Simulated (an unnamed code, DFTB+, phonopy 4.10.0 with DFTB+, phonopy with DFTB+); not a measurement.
# Sr3AsN (Pm-3m): cheap methods against DFT phonons, part 2 of 2

What does a cheap method lose on the vibrations of Sr3AsN (Pm-3m)?

unnamed code; DFT LDA, scalar-relativistic, plane waves, PAW (first level; the others are named where they enter).

So far, highest frequency (cm⁻¹): step 5 (linear response in the unnamed code, LDA) 454; step 7 (force constants by phonopy, DFTB+ GFN1-xTB) 396.

## Step 11: Force constants by phonopy, DFTB+ GFN1-xTB (own cell)

Contents of phonons.py:

```python
import numpy as np
import phonopy

ph = phonopy.load('phonopy_disp.yaml', produce_fc=False, is_nac=False)
f = np.load('forces.npy')
ph.forces = f - f.mean(axis=1, keepdims=True)
ph.produce_force_constants()
ph.symmetrize_force_constants()
ph.run_mesh([2, 2, 2], is_gamma_center=True)
m = ph.get_mesh_dict()
for q, w, x in zip(m['qpoints'], m['weights'], m['frequencies']):
    print('q', np.round(q, 4), 'weight', w, 'THz', np.round(x, 3))
ph.run_mesh([15, 15, 15], is_gamma_center=True)
ph.run_thermal_properties(temperatures=[100, 300], cutoff_frequency=0.05)
for t, F, S, C in zip(*ph.thermal_properties.thermal_properties):
    print(f'T {t:.0f} K  F {F:.3f} kJ/mol  S {S:.3f} J/K/mol  Cv {C:.3f} J/K/mol')
```

On the command line:

```bash
> python phonons.py
```

Numbers from this step:

```yaml
mean_frequency: 238.2 cm⁻¹
debye_temperature_second_moment: 506 K
logarithmic_mean_frequency: 202.8 cm⁻¹
highest_optical_zone_centre_mode_no_lo_to_term: 329.2 cm⁻¹
lowest_optical_zone_centre_mode: 75.66 cm⁻¹
lowest_mode_on_the_q_mesh_acoustic_ones_at_the_zone_centre_apart: 75.66 cm⁻¹
zero_point_energy_per_atom: 44.3 meV
heat_capacity_at_300_k: 21.93 J/(mol atoms K)
vibrational_entropy_at_300_k: 27.29 J/(mol atoms K)
```

No LO-TO term; unit eigenvectors of the mass-weighted matrix. The modes at Γ (shares of kinetic energy by element, %):

```csv
mode,frequency (cm⁻¹),symmetry,Sr %,As %,N %
1,0.0,T1u,75,21,4
2,0.0,T1u,75,21,4
3,0.0,T1u,75,21,4
4,75.7,T1u,22,78,0
5,75.7,T1u,22,78,0
6,75.7,T1u,22,78,0
7,121.9,T2u,100,0,0
8,121.9,T2u,100,0,0
9,121.9,T2u,100,0,0
10,231.3,T1u,74,1,25
11,231.3,T1u,74,1,25
12,231.3,T1u,74,1,25
13,329.2,T1u,29,0,71
14,329.2,T1u,29,0,71
15,329.2,T1u,29,0,71
```

Frequencies (cm⁻¹) at each irreducible wavevector; negative means imaginary. Frequencies by wavevector:

```
 q (fractions)  star  mode 1  mode 2  mode 3  mode 4  mode 13  mode 14  mode 15
         0 0 0     1       0       0       0   75.66    329.2    329.2    329.2
      -0.5 0 0     3   77.16   77.16   84.91   84.91    327.3    327.3    567.4
   -0.5 -0.5 0     3   83.57   100.7   100.7   139.9    351.1    515.5    515.5
-0.5 -0.5 -0.5     1   97.03   97.03   97.03     205    634.8    634.8    634.8
```

Phonopy, no LO-TO term. The phonon branches at the labelled points (cm⁻¹):

```
    point  branch 1  branch 2  branch 3  branch 4  branch 12  branch 13  branch 14  branch 15
        Γ         0         0         0        76        231        329        329        329
  halfway        54        54        81        81        292        328        328        457
        X        77        77        85        85        320        327        327        567
  halfway        80        90       107       111        326        330        427        542
        M        84       101       101       140        326        351        516        516
  halfway        73        90        93        94        304        327        442        442
        Γ         0         0         0        76        231        329        329        329
  halfway        90        90        91       164        317        453        453        454
        R        97        97        97       205        382        635        635        635
  halfway        90        90       103       166        342        464        465        560
        X        77        77        85        85        320        327        327        567
jump to R        97        97        97       205        382        635        635        635
  halfway        91        99        99       184        363        499        578        578
        M        84       101       101       140        326        351        516        516
```

The phonon density of states has structure finer than the step of the table below, so its rows give means over 25 cm⁻¹, whole bins alone (the curve runs from -10 to 654 cm⁻¹). Peaks (cm⁻¹: height): As 94.4: 0.0974; N 224.0: 0.00465, 328.4: 0.0170, 349.3: 0.0296, 399.4: 0.0217, 466.3: 0.0172, 520.6: 0.0222, 549.8: 0.0193; Sr 140.4: 0.0520, 165.5: 0.0451, 198.9: 0.0461, 274.1: 0.0686, 324.2: 0.0220.

Phonopy on the run's constants, 11x11x11 mesh, Gaussian sigma 4.7 cm-1. Phonon density of states against wavenumber; means over each step; values in 1/cm⁻¹/cell:

| wavenumber (cm⁻¹) | As | N | Sr |
| --- | --- | --- | --- |
| 25 | 1.9e-4 | 3.0e-5 | 5.6e-4 |
| 50 | 0.00180 | 9.4e-5 | 0.00163 |
| 75 | 0.0460 | 2.2e-4 | 0.00480 |
| 100 | 0.0696 | 3.3e-4 | 0.0136 |
| 125 | 0.00211 | 1.9e-4 | 0.0252 |
| 150 | 1.1e-4 | 1.4e-4 | 0.0423 |
| 175 | 2.3e-5 | 7.2e-5 | 0.0349 |
| 200 | 1.6e-5 | 0.00100 | 0.0377 |
| 225 | 3.1e-5 | 0.00399 | 0.0356 |
| 250 | 2.3e-5 | 0.00175 | 0.0557 |
| 275 | 7.2e-6 | 4.4e-4 | 0.0540 |
| 300 | 0 | 2.9e-4 | 0.0165 |
| 325 | 1.3e-5 | 0.00918 | 0.0186 |
| 350 | 2.1e-5 | 0.0170 | 0.0144 |
| 375 | 1.1e-6 | 0.00166 | 0.00254 |
| 400 | 1.4e-5 | 0.0150 | 0.00117 |
| 425 | 0 | 0.00406 | 2.3e-4 |
| 450 | 7.7e-6 | 0.00832 | 2.0e-4 |
| 475 | 4.0e-6 | 0.00971 | 1.8e-4 |
| 500 | 6.0e-6 | 0.00949 | 8.4e-5 |
| 525 | 7.4e-6 | 0.0153 | 7.6e-5 |
| 550 | 3.3e-6 | 0.0129 | 3.9e-5 |
| 575 | 0 | 0.00557 | 8.3e-6 |
| 600 | 0 | 0.00227 | 0 |
| 625 | 0 | 0.00110 | 0 |

Harmonic thermodynamic functions per atom, summed over the density of states scaled to three modes an atom; melting is ignored. Thermodynamic functions:

```
T (K)  F_vib (meV/atom)  S (J/mol-atom/K)  C_V (J/mol-atom/K)
    0              44.3                 0                   0
   50                44             2.183               4.987
  100             41.42             7.938               12.03
  200             27.29              18.9               19.22
  300              3.16             27.29               21.93
  400            -28.62             33.78               23.13
  500            -66.43             39.02               23.74
  600            -109.2             43.38               24.09
  700            -156.1             47.11               24.31
  800            -206.7             50.37               24.45
  900            -260.4             53.25               24.55
 1000              -317             55.84               24.63
```

The top of the spectrum, reached at another wavevector, goes from 454 cm⁻¹ in the first level to 635 cm⁻¹, in a cell 9.5 % smaller, which alone would push it that way. The imaginary modes of the first level are gone.

## Step 12: Side by side: unnamed-code LDA and DFTB+ GFN1-xTB (own cell)

Modes are paired by rank here, not by symmetry.

Worked out from the results:

| Quantity | Value |
| --- | --- |
| root-mean-square difference | 105.5 cm⁻¹ |
| largest difference | 194.7 cm⁻¹ |

The 12 of 57 modes that differ most. Frequencies side by side:

| q (reciprocal lattice) | mode | unnamed-code LDA (cm⁻¹) | DFTB+ GFN1-xTB (own cell) (cm⁻¹) |
| --- | --- | --- | --- |
| 0 -0.5 -0.5 | 8 | 101.9 | 255.1 |
| 0 -0.5 -0.5 | 11 | 146.3 | 302.4 |
| -0.5 -0.5 -0.5 | 1 | -48.41 | 97.03 |
| -0.5 -0.5 -0.5 | 2 | -48.41 | 97.03 |
| -0.5 -0.5 -0.5 | 7 | 129 | 278.8 |
| -0.5 -0.5 -0.5 | 8 | 129 | 278.8 |
| -0.5 -0.5 -0.5 | 9 | 129 | 298.1 |
| -0.5 -0.5 -0.5 | 10 | 146.8 | 298.1 |
| -0.5 -0.5 -0.5 | 11 | 146.8 | 298.1 |
| -0.5 -0.5 -0.5 | 13 | 440.1 | 634.8 |
| -0.5 -0.5 -0.5 | 14 | 440.1 | 634.8 |
| -0.5 -0.5 -0.5 | 15 | 440.1 | 634.8 |

Differences on the mesh leave out the acoustic modes at Γ and count each listed wavevector once.

The largest difference on the solved modes is 194.7 cm⁻¹, 43 % of the first level's highest frequency, between 440 and 635 cm⁻¹ as paired by rank.

## Step 13: Displaced cells, DFTB+ GFN2-xTB

Extended tight binding keeps a minimal basis and fitted matrix elements, to save cost against DFT; its parameters were fitted to molecules.

This step: GFN2-xTB tight binding, periodic (DFTB+ 25.1).

Contents of forces.py:

```python
import os
import numpy as np
from ase.io import read, write
from ase.units import Rydberg
from ase.calculators.dftb import Dftb
from glob import glob

def calculator(label):
    return Dftb(label=label, directory=label, kpts={'size': (3, 3, 3), 'gamma': True}, Hamiltonian_='xTB', Hamiltonian_Method='GFN2-xTB', Hamiltonian_SCCTolerance=1e-8, Hamiltonian_MaxSCCIterations=200, Hamiltonian_Filling='Fermi { Temperature [K] = 300 }', Hamiltonian_Mixer='Broyden { MixingParameter = 0.1 }')

forces = []
for name in sorted(glob('POSCAR-*')):
    atoms = read(name, format='vasp')
    atoms.calc = calculator(name.replace('POSCAR', 'disp'))
    forces.append(atoms.get_forces())
    print(name, 'energy', round(atoms.get_potential_energy(), 6), 'eV  largest force', round(float(abs(forces[-1]).max()), 5), 'eV/A', flush=True)
np.save('forces.npy', np.array(forces))
```

Contents of POSCAR:

```
Sr As N 
 1.0000000000000000
     4.9833284701000000    0.0000000000000000    0.0000000000000000
     0.0000000000000000    4.9833284701000000    0.0000000000000000
     0.0000000000000000    0.0000000000000000    4.9833284701000000
 Sr  As  N  
   3   1   1
Direct
  0.0000000000000000  0.4999999999999999  0.4999999999999999
  0.4999999999999999  0.0000000000000000  0.4999999999999999
  0.4999999999999999  0.4999999999999999  0.0000000000000000
  0.0000000000000000  0.0000000000000000  0.0000000000000000
  0.4999999999999999  0.4999999999999999  0.4999999999999999
```

Contents of displace.py:

```python
import phonopy
from phonopy.interface.calculator import read_crystal_structure, write_supercells_with_displacements
cell, info = read_crystal_structure('POSCAR', interface_mode='vasp')
ph = phonopy.Phonopy(cell, supercell_matrix=[2, 2, 2], primitive_matrix='P')
ph.generate_displacements(distance=0.01)
write_supercells_with_displacements('vasp', ph.supercell, ph.supercells_with_displacements)
ph.save('phonopy_disp.yaml')
print(len(ph.supercells_with_displacements), 'displaced supercells of', len(ph.supercell), 'atoms')
```

On the command line:

```bash
> python displace.py
> OMP_NUM_THREADS=2 python forces.py
```

The largest force components lie between 0.012 and 0.055 eV/Å.

## Step 14: From forces to phonons, DFTB+ GFN2-xTB

phonons.py is that of step 11.

On the command line:

```bash
> python phonons.py
```

Worked out from the results:

```
share of modes beyond 3i cm⁻¹ on the dense interpolated mesh       : 0.0401
lowest frequency on the path                                       : -55.94 cm⁻¹
highest optical zone-centre mode (no LO-TO term)                   : 216.2 cm⁻¹
lowest optical zone-centre mode                                    : -45.27 cm⁻¹
lowest mode on the q mesh (acoustic ones at the zone centre apart) : -55.94 cm⁻¹
```

No LO-TO term; unit eigenvectors of the mass-weighted matrix. Modes at Γ, with each element's share of the kinetic energy (negative means imaginary):

```csv
mode,frequency (cm⁻¹),symmetry,Sr %,As %,N %
1,-45.3,T1u,27,72,1
2,-45.3,T1u,27,72,1
3,-45.3,T1u,27,72,1
4,0.0,T1u,75,21,4
5,0.0,T1u,75,21,4
6,0.0,T1u,75,21,4
7,63.0,T2u,100,0,0
8,63.0,T2u,100,0,0
9,63.0,T2u,100,0,0
10,127.5,T1u,69,6,24
11,127.5,T1u,69,6,24
12,127.5,T1u,69,6,24
13,216.2,T1u,29,0,71
14,216.2,T1u,29,0,71
15,216.2,T1u,29,0,71
```

Displacements in mode 2 (-45.3 cm⁻¹), the largest set to 1:
```
Sr1  0.00  0.24 -0.40
Sr2 -0.01  0.06 -0.40
Sr3 -0.01  0.24 -0.10
As4  0.02 -0.61  1.00
N5   0.00 -0.14  0.23
```

Displacements in mode 15 (216.2 cm⁻¹), the largest set to 1:
```
Sr1  0.00 -0.05  0.05
Sr2  0.00  0.22  0.05
Sr3  0.00 -0.05 -0.24
As4  0.00  0.02 -0.02
N5   0.00 -0.89  1.00
```

Frequencies (cm⁻¹) at each irreducible wavevector; negative means imaginary. Frequencies by wavevector:

| q (fractions) | star | mode 1 | mode 2 | mode 3 | mode 4 | mode 13 | mode 14 | mode 15 |
| --- | --- | --- | --- | --- | --- | --- | --- | --- |
| 0 0 0 | 1 | -45.27 | -45.27 | -45.27 | 0 | 216.2 | 216.2 | 216.2 |
| -0.5 0 0 | 3 | 20.75 | 20.75 | 55.3 | 55.3 | 215.3 | 215.3 | 232.1 |
| -0.5 -0.5 0 | 3 | -55.94 | 84.82 | 86.54 | 86.54 | 217.8 | 262.5 | 262.5 |
| -0.5 -0.5 -0.5 | 1 | 83.84 | 83.84 | 83.84 | 89 | 275.2 | 275.2 | 275.2 |

The thermal lines of the log leave the imaginary modes out and are not taken as results.

The top of the spectrum, reached at another wavevector, goes from 454 cm⁻¹ in the first level to 275 cm⁻¹ in the same cell, which was relaxed with LDA and not with GFN2-xTB.

## Step 15: Side by side: unnamed-code LDA and DFTB+ GFN2-xTB

Worked out from the results:

```yaml
root_mean_square_difference: 73.93 cm⁻¹
largest_difference: 221.5 cm⁻¹
```

The 12 of 57 modes that differ most. Frequencies side by side:

```csv
q (reciprocal lattice),mode,unnamed-code LDA (cm⁻¹),DFTB+ GFN2-xTB (cm⁻¹)
0 0 0,4,49.31,-45.27
0 0 0,5,49.31,-45.27
0 0 0,6,49.31,-45.27
0 0 -0.5,15,453.6,232.1
0 -0.5 -0.5,14,423.9,262.5
0 -0.5 -0.5,15,423.9,262.5
-0.5 -0.5 -0.5,1,-48.41,83.84
-0.5 -0.5 -0.5,2,-48.41,83.84
-0.5 -0.5 -0.5,3,-48.41,83.84
-0.5 -0.5 -0.5,13,440.1,275.2
-0.5 -0.5 -0.5,14,440.1,275.2
-0.5 -0.5 -0.5,15,440.1,275.2
```

Differences on the mesh leave out the acoustic modes at Γ and count each listed wavevector once.

The largest difference on the solved modes is 221.5 cm⁻¹, 49 % of the first level's highest frequency, between 454 and 232 cm⁻¹ as paired by rank.

## Step 16: All levels side by side

Results are set side by side.

The reference's highest value is that of its solved modes. Ladder, by row:

| level | volume (Å³/atom) | highest (cm⁻¹) | mean of the real modes (cm⁻¹) | deepest imaginary point, path included (cm⁻¹; 0: none) | zero-point energy (eV/cell) | CPU time (s) |
| --- | --- | --- | --- | --- | --- | --- |
| unnamed-code LDA | 24.75 | 453.6 | 161.3 | -50.4 | – | 464.3 |
| DFTB+ GFN1-xTB | 24.75 | 395.6 | 154.1 | 0 | 0.1433 | – |
| DFTB+ GFN1-xTB (own cell) | 22.41 | 634.8 | 238.2 | 0 | 0.2216 | – |
| DFTB+ GFN2-xTB | 24.75 | 275.2 | 128.8 | -55.9 | – | – |

The highest mode spans 275.2 to 634.8 cm⁻¹ over the rows.

## Step 17: Summary of results

```json
{
 "space group after relaxation": "Pm-3m",
 "volume per atom": "24.8 Å³",
 "gap on the k-mesh": "0.279 eV",
 "highest optical zone-centre mode (no LO-TO term) (first level)": "271.4 cm⁻¹",
 "lowest mode on the q mesh (acoustic ones at the zone centre apart) (first level)": "-50.4 cm⁻¹",
 "highest frequency, unnamed-code LDA": "453.6 cm⁻¹",
 "highest frequency, DFTB+ GFN1-xTB": "395.6 cm⁻¹",
 "highest frequency, DFTB+ GFN1-xTB (own cell)": "634.8 cm⁻¹",
 "highest frequency, DFTB+ GFN2-xTB": "275.2 cm⁻¹"
}
```

In words: In the first level's cell, DFTB+ GFN1-xTB misses unnamed-code LDA by 9.1 %, and DFTB+ GFN2-xTB, the farthest, misses it by 16 % of its highest frequency (root mean square). Each in its own relaxed cell, DFTB+ GFN1-xTB misses unnamed-code LDA by 23 % of its highest frequency (root mean square). With unnamed-code LDA, Sr3AsN is unstable, with a mode at 50i cm⁻¹, and its spectrum reaches 454 cm⁻¹. The unnamed code's log warns that its response is not converged in the k mesh. Imaginary modes count as negative numbers here; near zero a small change of the force constants moves a frequency far, so these shares overstate differences in soft modes and another measure could rank the levels otherwise. Where modes are paired by rank, a crossing of modes can hide larger changes than these shares show. On stability, DFTB+ GFN1-xTB and DFTB+ GFN1-xTB (own cell) disagree with the reference. No LO-TO term was added to the displaced-cell results, so polar modes near Γ lack their splitting. Fitted and semiempirical models are trusted only near the systems that they were fitted to. These are harmonic frequencies at zero temperature: anharmonic shifts and linewidths and thermal expansion are left out. The unnamed code's log warns that force constants on this k mesh are to be taken as unconverged. The unnamed code marks its own field response as not converged. The structure comes from a database and need not be the phase that is stable at ambient conditions.

[Host names and launcher messages were left out of these logs when they were recorded.]

[Logs are printed without paths, hosts, clocks, repeated set-up lines and the standing remarks that a program may print on its own settings, such as how far it seeks lower states.]

[Hosts, paths, dates, database ids (printed as entryN), source tags and the programs' standing remarks are cut or masked in the printed files.]
